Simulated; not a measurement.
**V_Ga-H in GaN (P6_3mc), charge −1**

Wanted: the geometry of V_Ga-H at charge −1 in GaN (P6_3mc), and the states that it brings. We take a cell of 72 host atoms with 1 Ga taken out and 1 H put in.

Main program and level: unnamed code; plane-wave PAW DFT, r2SCAN; relaxation and single points of a defect supercell at fixed charge in a uniform background.

**1. The starting structure**

The cell holds 72 atoms: 35 Ga, 36 N and 1 H. Its edges and angles: a = 9.550 Å, b = 9.550 Å, c = 10.368 Å, α = 90.0°, β = 90.0°, γ = 120.0°. It derives from GaN (space group P6_3mc). Nearest the centre at fractional (0.444, 0.556, 0.500): H72 at 0.92 Å, N11 at 1.95 Å, N42 at 1.95 Å, N34 at 1.95 Å, N39 at 1.95 Å, Ga44 at 3.18 Å, Ga40 at 3.18 Å, Ga13 at 3.18 Å. The cell carries charge −1.

Structure file:

```xyz
72
Lattice="9.5498 0.0000 0.0000 -4.7749 8.2704 0.0000 0.0000 0.0000 10.3677" Properties=species:S:1:pos:R:3 pbc="T T T"
Ga    1.5916    0.9189    2.5873
Ga    0.0000    1.8379    5.1792
N     1.5916    0.9189    4.5405
N     0.0000    1.8379    1.9486
Ga    1.5916    0.9189    7.7711
Ga    0.0000    1.8379   10.3630
N     1.5916    0.9189    9.7243
N     0.0000    1.8379    7.1324
Ga    0.0000    3.6757    2.5873
Ga   -1.5916    4.5947    5.1792
N     0.0000    3.6757    4.5405
N    -1.5916    4.5947    1.9486
Ga    0.0000    3.6757    7.7711
Ga   -1.5916    4.5947   10.3630
N     0.0000    3.6757    9.7243
N    -1.5916    4.5947    7.1324
Ga   -1.5916    6.4325    2.5873
Ga   -3.1833    7.3515    5.1792
N    -1.5916    6.4325    4.5405
N    -3.1833    7.3515    1.9486
Ga   -1.5916    6.4325    7.7711
Ga   -3.1833    7.3515   10.3630
N    -1.5916    6.4325    9.7243
N    -3.1833    7.3515    7.1324
Ga    4.7749    0.9189    2.5873
Ga    3.1833    1.8379    5.1792
N     4.7749    0.9189    4.5405
N     3.1833    1.8379    1.9486
Ga    4.7749    0.9189    7.7711
Ga    3.1833    1.8379   10.3630
N     4.7749    0.9189    9.7243
N     3.1833    1.8379    7.1324
Ga    3.1833    3.6757    2.5873
N     3.1833    3.6757    4.5405
N     1.5916    4.5947    1.9486
Ga    3.1833    3.6757    7.7711
Ga    1.5916    4.5947   10.3630
N     3.1833    3.6757    9.7243
N     1.5916    4.5947    7.1324
Ga    1.5916    6.4325    2.5873
Ga    0.0000    7.3515    5.1792
N     1.5916    6.4325    4.5405
N     0.0000    7.3515    1.9486
Ga    1.5916    6.4325    7.7711
Ga    0.0000    7.3515   10.3630
N     1.5916    6.4325    9.7243
N     0.0000    7.3515    7.1324
Ga    7.9582    0.9189    2.5873
Ga    6.3665    1.8379    5.1792
N     7.9582    0.9189    4.5405
N     6.3665    1.8379    1.9486
Ga    7.9582    0.9189    7.7711
Ga    6.3665    1.8379   10.3630
N     7.9582    0.9189    9.7243
N     6.3665    1.8379    7.1324
Ga    6.3665    3.6757    2.5873
Ga    4.7749    4.5947    5.1792
N     6.3665    3.6757    4.5405
N     4.7749    4.5947    1.9486
Ga    6.3665    3.6757    7.7711
Ga    4.7749    4.5947   10.3630
N     6.3665    3.6757    9.7243
N     4.7749    4.5947    7.1324
Ga    4.7749    6.4325    2.5873
Ga    3.1833    7.3515    5.1792
N     4.7749    6.4325    4.5405
N     3.1833    7.3515    1.9486
Ga    4.7749    6.4325    7.7711
Ga    3.1833    7.3515   10.3630
N     4.7749    6.4325    9.7243
N     3.1833    7.3515    7.1324
H     1.5916    5.4613    4.8780
```

Screening for the image-charge correction: ε∞ = (5.83, 5.83, 6.02), ε0 = (10.10, 10.10, 11.19), computed on the host (DFPT, PBEsol, on the r2SCAN cell), and a cell off the functional's own equilibrium shifts the ionic part.

The cell's shortest repeat is 9.5 Å.

The run is spin-polarised, with the moment locked to 1 μB.

**2. Geometry, r2SCAN**

Random displacements of about 0.05 Å break the site symmetry at the start, so that the relaxation can reach a distorted minimum if there is one. Forces are taken at one point at (¼, ¼, ¼). The cell holds 1 electron more than the neutral one, with a uniform background that keeps it neutral on the whole. The electron count is odd, so at least one spin is unpaired; this run locks the moment at 1 μB.

Input file qm1_M1.relax/input.yaml:

```yaml
crystal:
  lattice:
    - [3.18327254, 0.0, 0.0]
    - [-1.59163627, 2.75679489, 0.0]
    - [0.0, 0.0, 5.18383161]
  atoms:
    - { symbol: Ga, position: [0.66666667, 0.33333333, 0.49910624] }
    - { symbol: Ga, position: [0.33333333, 0.66666667, 0.99910624] }
    - { symbol: "N", position: [0.66666667, 0.33333333, 0.87589376] }
    - { symbol: "N", position: [0.33333333, 0.66666667, 0.37589376] }
  supercell: [3, 3, 2]
  defects:
    - { vacancy: 33 }
    - { interstitial: { symbol: H, position: [0.496837, 0.660341, 0.470503] } }
total_charge: -1
basis:
  ecutwfc: 500
  xc_grid: 2
hamiltonian:
  xc: r2scan
  pseudopotentials: { kind: paw, paw: { folder: soft_1 } }
kpoints:
  mp_grid: { grid: [1, 1, 1], shift: [0.25, 0.25, 0.25] }
magnetization:
  spin_polarized: true
  initial_magnetization: 1
  spin_locking: { lock_magnetization: hard }
scf:
  occupations: { method: fixed }
  max_iter: 80
output:
  forces: true
  charged_corrections:
    epsilon: [5.83, 5.83, 6.02]
    static_epsilon: [10.1, 10.1, 11.19]
    defect_position: [0.444444, 0.555556, 0.499553]
relax:
  f_tol: 0.02
  max_steps: 80
  random_displacement: { amplitude: 0.05, seed: 829 }
checkpoint:
  write: "../qm1_M1.relax.run"
  compress: false
  write_wavefunctions: true
  write_every: 100000
```

Command:

```
$ dft run input.yaml --threads 4 --pin off --max-ram 15073MiB --backend cpu --events-out ev --progress --plain --runs-dir out
```

Numbers of over 12 decimals in the logs are rounded to 6 here.

Output:

```text
[... repeated set-up lines and file paths are left out, and long positions are rounded to six places ...]
Warning: This run holds its total moment fixed (magnetization.spin_locking.lock_magnetization: hard) and mixes its density by anderson or broyden (scf.mixing.algorithm, typed or taken by auto). [...]
Engine: dft, aarch64-unknown-linux-gnu
Pseudopotentials: kind: paw
Pseudopotential: Ga, paw, valence charge 13, recommended cutoff 500 eV (meta_gga), soft_1/Ga.paw
Pseudopotential: N, paw, valence charge 5, recommended cutoff 500 eV (meta_gga), soft_1/N.paw
Pseudopotential: H, paw, valence charge 1, recommended cutoff 500 eV (meta_gga), soft_1/H.paw
Functional definition: r2SCAN
  parameter k0 = 0.174
  parameter k1 = 0.065
  parameter a1 = 4.9479
  exchange = r2scan_x(k0 = k0, k1 = k1, a1 = a1)
  correlation = r2scan_c
Crystal: 72 atoms, lattice volume = 818.845 Å³
Basis set: ecut = 500 eV, 20899 PW (Γ), exchange–correlation on 144×144×160 points (8 copies of the dense FFT grid, shifted against one another)
Bands: 391, of which v1, the nominal top of the filled ones, is band 319 counted from 1 (318 counted from 0)
Symmetry: 1 space group operations
k-points: 1
Non-local potential: Ga, projectors of the file, l = 0: 2, l = 1: 2, l = 2: 3, l = 3: 1
Non-local potential: N, projectors of the file, l = 0: 2, l = 1: 2, l = 2: 1
Non-local potential: H, projectors of the file, l = 0: 2, l = 1: 1
PAW form: soft (Blöchl's): semilocal exchange-correlation on the pseudo side does not see the compensation charge
PAW frozen core: Ga, regenerated for the run's functional (the file was generated under x = pbe(κ = 0.804, μ = 0.219515), c = pbe(β = 0.066725))
PAW frozen core: N, regenerated for the run's functional (the file was generated under x = pbe(κ = 0.804, μ = 0.219515), c = pbe(β = 0.066725))
PAW one-centre angular grid: Ga, 590 points (default); XC on 160 Gauss nodes
PAW one-centre angular grid: N, 302 points (default); XC on 160 Gauss nodes
PAW one-centre angular grid: H, 302 points (default); XC on 160 Gauss nodes
Initial density: superposition of atomic densities (chi_scale 0.1, normalization cell, long waves kept (reshape's long-wave potential 0.27 eV rms))
Starting moments: Σ|m| = 1 μB on 72 of 72 sites
Initial wavefunctions: pseudopotential atomic-orbital guess
Functional: x = r2scan, c = r2scan; τ floored in thin density (d = 2e-4 eV/Å³)
SCF iter   1: F=—  HF=-146574.854531 eV  |F-HF|=—  |Δ(HF+E_count)|=         —  Δρ=5.66e-2 (↑5.50e-2 ↓5.66e-2)  dr2=8.41e1  dr2_τ=2.56e0  dr2_m=3.30e-1  M=1.000 μB ∫|m|=1.076 μB  β_m=1.20  ethr=3.10e-3  ⟨swp⟩=4.0  Hψ=2050  notcnv=0  defer=136
preconditioner: auto → Resta (q_TF=auto, 2.616 Å⁻¹)  ε∞=4.4  [insulator: Δε(μ)=0.300 eV  Ē_g=17.723 eV  n_scr=236 (ndim 8)  ℏωp=32.8 eV  f_vac=0.000  ε∞_Penn≈4.4]
spin=Collinear: Resta preconditioning applied to the charge; magnetization (m = ρ↑ − ρ↓) channel mixes plain (no charge-response kernel on spin).
SCF iter   2: F=—  HF=-146561.956448 eV  |F-HF|=—  |Δ(HF+E_count)|=    1.29e1  Δρ=3.55e-2 (↑3.55e-2 ↓3.54e-2)  dr2=3.05e1  dr2_τ=1.29e-1  dr2_m=2.48e-2  M=1.000 μB ∫|m|=1.217 μB  β_m=1.20  ethr=3.10e-3  ⟨swp⟩=2.5  Hψ=1489  notcnv=0  defer=136  κ⁻¹=1.0e0(r=1)
SCF iter   3: F=—  HF=-146559.966520 eV  |F-HF|=—  |Δ(HF+E_count)|=    1.99e0  Δρ=1.70e-2 (↑1.67e-2 ↓1.70e-2)  dr2=5.14e0  dr2_τ=3.71e-2  dr2_m=1.42e-2  M=1.000 μB ∫|m|=1.280 μB  β_m=1.20  ethr=3.10e-3  ⟨swp⟩=2.0  Hψ=1283  notcnv=0  defer=140  κ⁻¹=8.8e-2(r=2)
SCF iter   4: F=—  HF=-146560.157220 eV  |F-HF|=—  |Δ(HF+E_count)|=   1.91e-1  Δρ=1.06e-2 (↑9.58e-3 ↓1.06e-2)  dr2=1.96e0  dr2_τ=2.03e-2  dr2_m=3.94e-2  M=1.000 μB ∫|m|=1.254 μB  β_m=1.20  ethr=8.07e-4  ⟨swp⟩=2.0  Hψ=1152  notcnv=0  defer=138  κ⁻¹=1.8e-2(r=3)
SCF iter   5: F=—  HF=-146560.171169 eV  |F-HF|=—  |Δ(HF+E_count)|=   1.39e-2  Δρ=8.90e-3 (↑5.34e-3 ↓8.90e-3)  dr2=1.71e0  dr2_τ=9.34e-3  dr2_m=6.06e-2  M=1.000 μB ∫|m|=1.264 μB  β_m=1.20  ethr=3.08e-4  ⟨swp⟩=2.0  Hψ=1225  notcnv=0  defer=141  κ⁻¹=8.1e-4(r=4)
SCF iter   6: F=—  HF=-146560.049686 eV  |F-HF|=—  |Δ(HF+E_count)|=   1.21e-1  Δρ=5.37e-3 (↑5.37e-3 ↓4.96e-3)  dr2=6.44e-1  dr2_τ=6.26e-3  dr2_m=3.27e-3  M=1.000 μB ∫|m|=1.236 μB  β_m=1.20  ethr=2.68e-4  ⟨swp⟩=2.5  Hψ=1327  notcnv=0  defer=141  κ⁻¹=7.1e-4(r=5)
SCF iter   7: F=—  HF=-146560.116976 eV  |F-HF|=—  |Δ(HF+E_count)|=   6.73e-2  Δρ=8.12e-3 (↑2.31e-3 ↓8.12e-3)  dr2=8.72e-1  dr2_τ=1.72e-2  dr2_m=1.25e-1  M=1.000 μB ∫|m|=1.256 μB  β_m=1.20  ethr=1.01e-4  ⟨swp⟩=2.0  Hψ=1043  notcnv=0  defer=141  κ⁻¹=6.6e-4(r=6)
SCF iter   8: F=—  HF=-146560.128333 eV  |F-HF|=—  |Δ(HF+E_count)|=   1.14e-2  Δρ=1.84e-3 (↑1.56e-3 ↓1.84e-3)  dr2=5.65e-2  dr2_τ=4.91e-4  dr2_m=1.57e-3  M=1.000 μB ∫|m|=1.225 μB  β_m=1.20  ethr=1.01e-4  ⟨swp⟩=3.5  Hψ=1241  notcnv=0  defer=141  κ⁻¹=1.6e-4(r=7)
SCF iter   9: F=—  HF=-146560.147242 eV  |F-HF|=—  |Δ(HF+E_count)|=   1.89e-2  Δρ=1.11e-3 (↑1.11e-3 ↓1.04e-3)  dr2=1.71e-2  dr2_τ=1.77e-4  dr2_m=4.68e-4  M=1.000 μB ∫|m|=1.224 μB  β_m=1.20  ethr=8.88e-6  ⟨swp⟩=2.0  Hψ=1325  notcnv=0  defer=141  κ⁻¹=1.3e-4(r=8)
SCF iter  10: F=—  HF=-146560.158074 eV  |F-HF|=—  |Δ(HF+E_count)|=   1.08e-2  Δρ=7.53e-4 (↑4.62e-4 ↓7.53e-4)  dr2=8.87e-3  dr2_τ=7.35e-5  dr2_m=6.11e-4  M=1.000 μB ∫|m|=1.224 μB  β_m=1.20  ethr=2.68e-6  ⟨swp⟩=2.0  Hψ=1225  notcnv=0  defer=141  κ⁻¹=7.8e-5(r=8)
SCF iter  11: F=—  HF=-146560.158636 eV  |F-HF|=—  |Δ(HF+E_count)|=   5.62e-4  Δρ=5.06e-4 (↑4.19e-4 ↓5.06e-4)  dr2=4.81e-3  dr2_τ=3.14e-5  dr2_m=1.24e-4  M=1.000 μB ∫|m|=1.221 μB  β_m=1.20  ethr=1.39e-6  ⟨swp⟩=2.0  Hψ=1288  notcnv=0  defer=136  κ⁻¹=2.3e-4(r=8)
SCF iter  12: F=—  HF=-146560.159287 eV  |F-HF|=—  |Δ(HF+E_count)|=   6.51e-4  Δρ=4.17e-4 (↑1.73e-4 ↓4.17e-4)  dr2=2.24e-3  dr2_τ=4.23e-5  dr2_m=3.17e-4  M=1.000 μB ∫|m|=1.222 μB  β_m=1.20  ethr=7.56e-7  ⟨swp⟩=2.5  Hψ=1224  notcnv=0  defer=141  κ⁻¹=5.3e-5(r=8)
SCF iter  13: F=—  HF=-146560.159239 eV  |F-HF|=—  |Δ(HF+E_count)|=   4.74e-5  Δρ=1.87e-4 (↑9.16e-5 ↓1.87e-4)  dr2=5.28e-4  dr2_τ=6.69e-6  dr2_m=4.47e-5  M=1.000 μB ∫|m|=1.222 μB  β_m=1.20  ethr=3.52e-7  ⟨swp⟩=2.5  Hψ=1223  notcnv=0  defer=141  κ⁻¹=2.6e-5(r=8)
SCF iter  14: F=—  HF=-146560.159336 eV  |F-HF|=—  |Δ(HF+E_count)|=   9.66e-5  Δρ=8.92e-5 (↑4.96e-5 ↓8.92e-5)  dr2=1.09e-4  dr2_τ=1.44e-6  dr2_m=8.85e-6  M=1.000 μB ∫|m|=1.221 μB  β_m=1.20  ethr=8.29e-8  ⟨swp⟩=2.0  Hψ=1221  notcnv=0  defer=141  κ⁻¹=1.1e-5(r=8)
[...]
SCF iter   6: F=—  HF=-146562.481274 eV  |F-HF|=—  |Δ(HF+E_count)|=   5.19e-4  Δρ=1.80e-5 (↑1.80e-5 ↓1.72e-5)  dr2=4.73e-6  dr2_τ=4.31e-8  dr2_m=1.05e-7  M=1.000 μB ∫|m|=1.217 μB  β_m=1.20  ethr=4.33e-9  ⟨swp⟩=2.0  Hψ=1231  notcnv=0  defer=132  κ⁻¹=3.1e-4(r=5)
SCF iter   7: F=—  HF=-146562.481276 eV  |F-HF|=—  |Δ(HF+E_count)|=   2.03e-6  Δρ=6.99e-6 (↑6.99e-6 ↓6.74e-6)  dr2=1.11e-6  dr2_τ=1.30e-8  dr2_m=2.49e-8  M=1.000 μB ∫|m|=1.217 μB  β_m=1.20  ethr=7.42e-10  ⟨swp⟩=2.5  Hψ=1241  notcnv=0  defer=132  κ⁻¹=3.1e-4(r=6)
SCF iter   8: F=—  HF=-146562.481276 eV  |F-HF|=—  |Δ(HF+E_count)|=   5.86e-7  Δρ=4.86e-6 (↑4.48e-6 ↓4.86e-6)  dr2=5.78e-7  dr2_τ=3.53e-9  dr2_m=5.62e-9  M=1.000 μB ∫|m|=1.217 μB  β_m=1.20  ethr=1.74e-10  ⟨swp⟩=2.0  Hψ=1220  notcnv=0  defer=132  κ⁻¹=3.1e-5(r=7)
SCF iter   9: F=—  HF=-146562.481277 eV  |F-HF|=—  |Δ(HF+E_count)|=   1.62e-7  Δρ=2.66e-6 (↑2.10e-6 ↓2.66e-6)  dr2=1.38e-7  dr2_τ=2.18e-9  dr2_m=1.16e-8  M=1.000 μB ∫|m|=1.217 μB  β_m=1.20  ethr=9.08e-11  ⟨swp⟩=2.5  Hψ=1232  notcnv=0  defer=132  κ⁻¹=1.2e-5(r=8)
SCF iter  10: F=—  HF=-146562.481277 eV  |F-HF|=—  |Δ(HF+E_count)|=   2.59e-8  Δρ=1.61e-6 (↑8.45e-7 ↓1.61e-6)  dr2=4.14e-8  dr2_τ=5.83e-10  dr2_m=3.80e-9  M=1.000 μB ∫|m|=1.217 μB  β_m=1.20  ethr=1.57e-11  ⟨swp⟩=3.5  Hψ=2018  notcnv=0  κ⁻¹=5.2e-6(r=8)
SCF iter  11: F=-146562.481277 eV  HF=-146562.481277 eV  |F-HF|=3.64e-9  |Δ(HF+E_count)|=   8.79e-9  Δρ=7.89e-7 (↑3.94e-7 ↓7.89e-7)  dr2=1.01e-8  dr2_τ=1.37e-10  dr2_m=7.61e-10  M=1.000 μB ∫|m|=1.217 μB  ethr=6.51e-12  ⟨swp⟩=3.5  Hψ=1998  notcnv=0
SCF 10 converged in 11 iterations: F = -146562.481277 eV  dr2 = 1.01e-8
relax step  10: F+E_penalty+E_count = -146562.48127655 eV  Δ(F+E_penalty+E_count) = -2.686e-5 eV  max|allowed force component| = 4.494e-3 eV/Å  Δτ_max = 0.0016 Å  (11 SCF iters, accepted)
NSCF: frozen V_eff on 1 k-points
the band table was solved once a step of the walk had ended and its energy, with any forces and stress, was formed, with the checks that follow a solve (3007 applications of the Hamiltonian). They found nothing against the state; [...]
iter 1 solved again at ethr=1.58e-12 eV; its pass at ethr=3.10e-3 eV (dr2=1.01e-8 eV) is discarded
SCF iter   1: F=—  HF=-146562.481277 eV  |F-HF|=—  |Δ(HF+E_count)|=         —  Δρ=7.89e-7 (↑3.94e-7 ↓7.89e-7)  dr2=1.01e-8  dr2_τ=1.37e-10  dr2_m=7.62e-10  M=1.000 μB ∫|m|=1.217 μB  β_m=1.20  ethr=1.58e-12  ⟨swp⟩=2.0  Hψ=2801  notcnv=0
SCF iter   2: F=-146562.481277 eV  HF=-146562.481277 eV  |F-HF|=2.85e-9  |Δ(HF+E_count)|=   4.83e-9  Δρ=7.11e-7 (↑3.83e-7 ↓7.11e-7)  dr2=1.26e-8  dr2_τ=4.46e-11  dr2_m=3.70e-10  M=1.000 μB ∫|m|=1.217 μB  ethr=1.58e-12  ⟨swp⟩=2.5  Hψ=1428  notcnv=0
SCF 11 converged in 2 iterations: F = -146562.481277 eV  dr2 = 1.26e-8
NSCF: frozen V_eff on 1 k-points
the band table was solved once a step of the walk had ended and its energy, with any forces and stress, was formed, with the checks that follow a solve (2233 applications of the Hamiltonian). They found nothing against the state; [...]
SCF converged after 2 iterations
Stability not checked: this state was not tested for a lower state beside it, because the mixer in use, unlike msr1, does not test its closes by its own steps (another_mixer; see scf.mixing.algorithm and scf.lower_state_search)
Magnetization: 1.0000 μB (319.0000 up, 318.0000 down)
Absolute magnetization: 1.2191 μB (∫|ρ↑−ρ↓|, with the PAW one-centre terms)
Spin contamination: 0.0097 ħ² per cell (⟨S²⟩ above its minimum at these occupations)
Per-site moments (μB) at R_I (Å): [(-6.336058457103443e-5, 0.800467), (0.000230623, 0.773546), (0.0020358, 0.800129), [... 69 left out ...]
Free energy (F): -146562.481277 eV
Harris-Foulkes:  -146562.481277 eV  (|F-HF|=2.85e-9)
Internal energy: -146562.481277 eV  (E = F + TS)
E sigma→0 (E₀):  -146562.481277 eV
Fermi energy:    9.664592 (↑ 9.443955, ↓ 9.664592) eV
--- Per-component energies (eV) ---
  E_band       = -702.088992
  E_kinetic    = 8569.097523
  E_local      = -51323.920261  (includes V_loc(G=0)·N_el)
  E_nonlocal   = -1818.705576
  E_hartree    = 32226.419933
  E_xc         = -4131.702612
  E_vxc        = -5010.061895  (∫ρ·V_xc dr)
  E_paw        = -75080.160264  (= ΣΔE_a)
  E_vpaw       = -15845.368393  (= ΣTr[D̂ρ^β])
  E_aug_tail   = 0.000797  (compensation charges beyond the density's cutoff)
  E_vtau       = 274.029809  (kinetic-family band-sum trace: ∫τ·v_τ [+ j·A + Jᵃ·Aᵃ] dr)
  E_ewald      = -54979.589196
  E_core_change = -23.921620  (= ΣΔE_core)
  E_smearing   = -0.000000  (= −TS)
  E_closure    = -0.000000  (closes the sum)
  E_deformation_potential = -17.762425  (in the stress; not in F)
  Σ components = -146562.481277   (vs F -146562.481277, Δ=0.00e0)
--- Forces (eV/Å), atoms counted from 1 ---
  atom   1  Ga     0.00015641    -0.00005856     0.00002205
  atom   2  Ga     0.00062898     0.00058281     0.00093022
  [... 6 atoms left out ...]
  atom   9  Ga     0.00046272     0.00010964     0.00027362
  [... 1 atom left out ...]
  atom  11  N     -0.00026647    -0.00062238     0.00064826
  [... 1 atom left out ...]
  atom  13  Ga    -0.00031592    -0.00017643    -0.00112012
  [... 19 atoms left out ...]
  atom  33  Ga     0.00026702    -0.00017521    -0.00025581
  atom  34  N     -0.00007931     0.00000262     0.00067934
  [... 4 atoms left out ...]
  atom  39  N     -0.00022375     0.00019780     0.00091465
  atom  40  Ga     0.00021437     0.00069133    -0.00038434
  [... 1 atom left out ...]
  atom  42  N     -0.00031434     0.00424661    -0.00088160
  [... 1 atom left out ...]
  atom  44  Ga    -0.00014297    -0.00015432    -0.00187364
  [... 27 atoms left out ...]
  atom  72  H     -0.00032188    -0.00446562     0.00216568
  max |Σ_I F_I| component: 6.06e-3 eV/Å
--- Charged-cell corrections in eV (Makov–Payne, q = -1.000 e, ε = [10.100, 10.100, 11.190]) ---
  F (periodic)     = -146562.481277  (uncorrected; the corrections below are reported, never added to it)
  E_corr1          = +0.209877  (monopole, q²α_M/2ε̄L, of the cell on which ε is isotropic)
  F Makov-Payne    = -146562.271400  (F + E_corr1; no measured alignment; for a localised charge, not one spread in a band: unchecked)
  no potential alignment in this run, which stands beside a crystal: run the host's input off dft write-host-input, and read the two finished runs by dft place-levels (neither reads a slab, a wire or a sheet, whose cell leaves a vacuum)
--- Band table (eV) ---
  k-point 0 ↑: bands = ["-7.5354", "-7.3529", "-7.2655", "-7.1491", [... 383 left out ...] "18.3361", "18.4423", "18.6169", "18.7032"]
  k-point 0 ↓: bands = ["-7.5237", "-7.3464", "-7.2421", "-7.1374", [... 383 left out ...] "18.3571", "18.4611", "18.6364", "18.7186"]
--- Relaxed structure (10 steps of the walk, 8 accepted, 0 SCFs on fresh bases) ---
  F+E_penalty+E_count = -146562.48127655 eV   max|allowed force component| = 4.494e-3 eV/Å
  atoms:
    - { symbol: Ga, position: [0.222088, 0.111412, 0.249865] }
    - { symbol: Ga, position: [0.113766, 0.227328, 0.499141] }
    [... 6 atoms left out ...]
    - { symbol: Ga, position: [0.221616, 0.443900, 0.252185] }
    [... 1 atom left out ...]
    - { symbol: N, position: [0.207509, 0.437929, 0.432964] }
    [... 1 atom left out ...]
    - { symbol: Ga, position: [0.228943, 0.447653, 0.745220] }
    [... 19 atoms left out ...]
    - { symbol: Ga, position: [0.554501, 0.444733, 0.248066] }
    - { symbol: N, position: [0.567213, 0.434146, 0.431781] }
    [... 4 atoms left out ...]
    - { symbol: N, position: [0.447191, 0.557182, 0.696086] }
    - { symbol: Ga, position: [0.553979, 0.775282, 0.247656] }
    [... 1 atom left out ...]
    - { symbol: N, position: [0.557014, 0.782794, 0.435830] }
    [... 1 atom left out ...]
    - { symbol: Ga, position: [0.553958, 0.773450, 0.748798] }
    [... 27 atoms left out ...]
    - { symbol: H, position: [0.494892, 0.665906, 0.470121] }
```

Run time: 12 min. Hardware: 4 threads of Arm Neoverse V2, shared host; peak memory 4.8 GiB; 48 min of CPU time.

The steps of the relaxation:

```csv
step,energy less that of the first step (eV),largest force component (eV/Å)
1,0.0000,2.2169
2,-1.7791,0.9674
3,-2.3067,0.3853
4,-2.3126,0.1796
5,-2.3216,0.0762
6,-2.3218,0.0227
7,-2.3217,0.0230
8,-2.3218,0.0226
9,-2.3216,0.0244
10,-2.3218,0.0045
```

Relaxation steps 7, 9 were tried and not accepted.

The atoms that moved most (Å, from the sites as typed, ahead of the random displacement):

```csv
atom,dx,dy,dz,length
N34,0.161,-0.086,-0.065,0.194
N11,-0.109,-0.055,-0.053,0.133
N39,0.019,0.012,0.083,0.086
Ga13,0.049,0.025,-0.046,0.072
H72,-0.045,0.045,-0.005,0.063
N42,-0.009,0.040,-0.023,0.047
Ga36,-0.030,0.022,-0.025,0.045
Ga2,0.002,0.041,-0.005,0.041
```

The largest force component ends at 0.0045 eV/Å, within the tolerance of 0.02 eV/Å. The energy fell by 2.32 eV, counted from the randomly displaced start.

Neighbours of the ideal centre at the end:

```csv
atom,distance (Å)
H72,0.963
N42,1.992
N39,2.038
N11,2.078
N34,2.138
Ga13,3.109
Ga36,3.136
Ga10,3.145
Ga2,3.146
Ga44,3.150
Ga9,3.158
Ga26,3.175
Ga57,3.177
Ga40,3.182
Ga65,3.182
Ga33,3.184
```

Neighbours of the added atoms: H72: N42 1.03, Ga41 2.44, Ga40 2.48 Å.

(Continued in part 2 of 2.)

[Logs are printed without paths, hosts, clocks, repeated set-up lines and the standing remarks that a program may print on its own settings, such as how far it seeks lower states.]

[Hosts, paths, dates, database ids (printed as entryN), source tags and the programs' standing remarks are cut or masked in the printed files.]

[A defect's name tells the site on which it was built; relaxed atoms can leave that site.]

[For some hosts the program warned that the k-mesh of the response run may be too coarse for force constants and the static dielectric constant; such warnings are not shown here.]
